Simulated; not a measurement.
# Ga_i (6-fold void) in GaN (P6_3mc), charge +1, part 2 of 2

Wanted: the geometry of Ga_i (6-fold void) at charge +1 in GaN (P6_3mc), and the states that it brings. We take a cell of 72 host atoms with 1 Ga put in.

Plane-wave PAW DFT, r2SCAN and HSE06; relaxation and single points of a defect supercell at fixed charge in a uniform background.

So far. Step 3 (Single point): Under r2SCAN at the first k-point of a 2×2×2 shifted mesh, the highest filled state is spread over 9 of 73 atoms, and the lowest empty one, 2.20 eV above it, is spread over 42 of 73 atoms.

## Step 4: Geometry, HSE06

Level of this step: plane-wave PAW DFT, HSE06; relaxation of all atoms of a supercell at fixed charge in a uniform background.

A change of functional changes the forces, most of all where a carrier localises, so the structure is relaxed again under HSE06.

The sampling is now one point at (¼, ¼, ¼).

qp1.hrelax/input.yaml reads:

```yaml
crystal:
  checkpoint: "../qp1.relax.run"
  host: checkpoint
total_charge: 1
basis:
  ecutwfc: 420
  xc_grid: 2
hamiltonian:
  xc: hse06
kpoints:
  mp_grid: { grid: [1, 1, 1], shift: [0.25, 0.25, 0.25] }
scf:
  occupations: { method: fixed }
  max_iter: 60
output:
  forces: true
  charged_corrections:
    epsilon: [5.84, 5.84, 6.02]
    static_epsilon: [10.1, 10.1, 11.18]
    defect_position: [0.666667, 0.666667, 0.09375]
relax:
  f_tol: 0.03
  max_steps: 40
  escape_saddle: false
checkpoint:
  write: "../qp1.hrelax.run"
  compress: false
  write_wavefunctions: true
  write_every: 100000
```

The run is started by

```bash
dft run input.yaml --threads 32 --pin off --max-ram 84787MiB --backend cuda --events-out ev --progress --plain --runs-dir out --max-vram 78GiB
```

Numbers of over 12 decimals in the logs are rounded to 6 here.

Output:

```text
[...]
Warning: kpoints.mp_grid.shift: disabling space-group detection — at a shift other than 0 and half a step a hybrid functional's run that is held to the crystal's symmetry can end above its lowest state, and by default nothing tells of it, so the full k-mesh [...]
[...]
exact exchange: scf.exx.singularity resolves to wigner_seitz, which cuts the screened interaction at the faces of the exchange supercell's Wigner-Seitz cell, so that each pair interacts once, at the shortest of its separations (the periodic images that this [...]
[...]
davidson cushion auto → on  (no smearing: the cushion is to keep the highest requested band from converging to the state above it; pin scf.eigensolver.cushion to override)
[...]
Crystal: 73 atoms, lattice volume = 818.710 Å³
Basis set: ecut = 420 eV, 15995 PW (Γ), exchange–correlation on 128×128×144 points (8 copies of the dense FFT grid, shifted against one another)
[...]
Free energy (F): -153852.049956 eV
[...]
Internal energy: -153852.049956 eV  (E = F + TS)
E sigma→0 (E₀):  -153852.049956 eV
Fermi energy:    10.953600 eV
[...]
--- Forces (eV/Å), atoms counted from 1 ---
  atom   1  Ga    -0.00162021     0.00080308    -0.00397338
  atom   2  Ga     0.00018683    -0.00088547    -0.00093198
  [... 4 atoms left out ...]
  [... 67 more lines of this table ...]
  max |Σ_I F_I| component: 7.03e-5 eV/Å
[...]
--- Band table (eV) ---
[...]
guard bands above this table: 37 of the run's 403 bands. The solve was not asked for them (output.publish_guard_bands: true or output.eigenvalues: true publishes all)
--- Relaxed structure (3 steps of the walk, 3 accepted, 0 SCFs on fresh bases) ---
  F+E_penalty+E_count = -153852.04995640 eV   max|allowed force component| = 2.536e-2 eV/Å
  atoms:
    - { symbol: Ga, position: [0.222737, 0.112887, 0.248610] }
    - { symbol: Ga, position: [0.111773, 0.223394, 0.499988] }
    [... 4 atoms left out ...]
  [... 67 more lines of this table ...]
```

It took 16 s on 1 × NVIDIA GB200 with 32 threads of Arm Neoverse V2, shared host; peak memory 2.6 GiB.

Step by step:

```tsv
step	energy less that of the first step (eV)	largest force component (eV/Å)
1	0.0000	0.2011
2	-0.0028	0.0622
3	-0.0037	0.0254
```

The largest force component ends at 0.0254 eV/Å, within the tolerance of 0.03 eV/Å. The energy fell by 0.00 eV.

Neighbours of Ga73 at the end:

```tsv
atom	distance (Å)
N68	1.894
N60	2.120
N36	2.128
Ga70	2.261
Ga41	2.435
Ga65	2.437
Ga62	2.582
Ga38	2.584
```

## Step 5: Levels and charges at this geometry

This run also reports how far each state near the gap is spread.

qp1.hyb/input.yaml reads:

```yaml
crystal:
  checkpoint: "../qp1.hrelax.run"
  host: checkpoint
total_charge: 1
basis:
  ecutwfc: 420
  xc_grid: 2
hamiltonian:
  xc: hse06
kpoints:
  mp_grid: { grid: [1, 1, 1], shift: [0.25, 0.25, 0.25] }
scf:
  occupations: { method: fixed }
  max_iter: 60
output:
  forces: true
  charged_corrections:
    epsilon: [5.84, 5.84, 6.02]
    static_epsilon: [10.1, 10.1, 11.18]
    defect_position: [0.666667, 0.666667, 0.09375]
  eigenvalues: true
  eigenstates: { localisation: true }
checkpoint:
  read: "../qp1.hrelax.run"
  write: "../qp1.hyb.run"
  compress: false
  write_wavefunctions: false
  write_every: 100000
```

Output:

```text
[...]
GPU FFT provider: cuFFT
GPU libraries: cuBLAS 13.8.1, cuFFT 12.4.0, cuSOLVER 12.3.2
[...]
Crystal: 73 atoms, lattice volume = 818.710 Å³
Basis set: ecut = 420 eV, 15995 PW (Γ), exchange–correlation on 128×128×144 points (8 copies of the dense FFT grid, shifted against one another)
Bands: 403, of which v1, the nominal top of the filled ones, is band 330 counted from 1 (329 counted from 0)
Symmetry: 1 space group operations
k-points: 1
[...]
Stability of the state it starts from, as read at its close in the unpolarized treatment: not read, because the functional holds exact exchange (a hybrid, or Hartree-Fock), whose exchange loop this test does not read (fock_operator)
[...]
GPU buffer pool allocated for 294912 grid points (all kernels)
GPU transforms: local potential and band sums: pruned to the plane-wave sphere, on 64×64×72
[...]
Exchange kernel: α = 0.2500, screened, ω = 0.2079 Å⁻¹, Wigner–Seitz truncation, v(0) = 874.3708 eV·Å³, q-mesh 1×1×1, nearest image of the exchange supercell L = 9.55 Å, pair-density grid 45×45×50, without the augmentation charges, whose exchange is taken in [...]
Frozen-core exchange: fock
[...]
SCF iter   2: F=-153852.049956 eV  HF=-153852.049956 eV  |Δ(HF+E_count)|=  4.66e-10  Δρ=3.25e-7  dr2=7.57e-10 sched 1.00e-12)  Hψ=887
SCF 1 converged in 2 iterations: F = -153852.049956 eV  dr2 = 7.57e-10
  Residual-converged pass: ⟨swp⟩=2.0  Hψ=530  notcnv=0  max |occ|·‖R‖ = 5.6e-6 eV (tolerance 6.7e-6 eV)  dr2=7.69e-10  dr2_onsite=4.76e-11  max |Δocc| = 0.0e0
[...]
hybrid outer 1: dexx = +1.864e-10 eV, tail = 1.52e-9 eV
[...]
SCF 2 converged in 2 iterations: F = -153852.049956 eV  dr2 = 6.90e-10
[...]
Free energy (F): -153852.049956 eV
[...]
Internal energy: -153852.049956 eV  (E = F + TS)
E sigma→0 (E₀):  -153852.049956 eV
Fermi energy:    10.953597 eV
[...]
--- Forces (eV/Å), atoms counted from 1 ---
  atom   1  Ga    -0.00161400     0.00081313    -0.00399031
  atom   2  Ga     0.00019665    -0.00089389    -0.00094319
  [... 4 atoms left out ...]
  [... 67 more lines of this table ...]
  max |Σ_I F_I| component: 1.69e-5 eV/Å
[...]
--- Band table (eV) ---
[...]
```

The job ended after 6.7 s (1 × NVIDIA GB200 with 32 threads; peak memory 2.5 GiB).

Under HSE06 at one point at (¼, ¼, ¼), the highest filled state is spread over 9 of 73 atoms, and the lowest empty one, 2.84 eV above it, is spread over 43 of 73 atoms.

## Step 6: Outcome

| Quantity | Value |
| --- | --- |
| charge | +1 |
| total moment | none, the run has no spin polarisation |
| energy gained in the first finished relaxation of this state as set up | 4.64 eV, from the start as set up |
| largest displacement from the places given at the start (HSE06) | 0.70 Å, counted against the far atoms |
| neighbours of Ga73 (HSE06) | N 1.89, N 2.12, N 2.13, Ga 2.26, Ga 2.44, Ga 2.44 Å |
| highest filled state at the first k-point (r2SCAN, 2×2×2 shifted mesh) | spread over 9 of 73 atoms |
| lowest empty state at the first k-point (r2SCAN, 2×2×2 shifted mesh) | 2.20 eV above it, spread over 42 of 73 atoms |
| highest filled state at the first k-point (HSE06, one point at (¼, ¼, ¼)) | spread over 9 of 73 atoms |
| lowest empty state at the first k-point (HSE06, one point at (¼, ¼, ¼)) | 2.84 eV above it, spread over 43 of 73 atoms |

**Reading.** At charge +1 the cell relaxes by 4.64 eV from its start (a figure that depends in part on that start) in its first finished relaxation; after the last one (HSE06) atoms stand up to 0.70 Å from the places given at the start; at the first k-point (r2SCAN, 2×2×2 shifted mesh) the highest filled state is spread over 9 of 73 atoms and the lowest empty one lies 2.20 eV above it. The energy fell by 4.640 eV from the randomly displaced start; against the sites as typed, N68 ends farthest off, by 0.69 Å, once the mean shift is taken out. Under r2SCAN at a 2×2×2 shifted mesh the largest force component on this structure is 0.10 eV/Å, so it isn't at rest in these settings. Under HSE06, first to last step the energy falls by 0.004 eV; the largest move, 0.009 Å, is that of N36. Limits (HSE06 results): one k-point off the zone centre stands for the whole zone.

[Logs are printed without paths, hosts, clocks, repeated set-up lines and the standing remarks that a program may print on its own settings, such as how far it seeks lower states.]

[Hosts, paths, dates, database ids (printed as entryN), source tags and the programs' standing remarks are cut or masked in the printed files.]

[A defect's name tells the site on which it was built; relaxed atoms can leave that site.]

[For some hosts the program warned that the k-mesh of the response run may be too coarse for force constants and the static dielectric constant; such warnings are not shown here.]
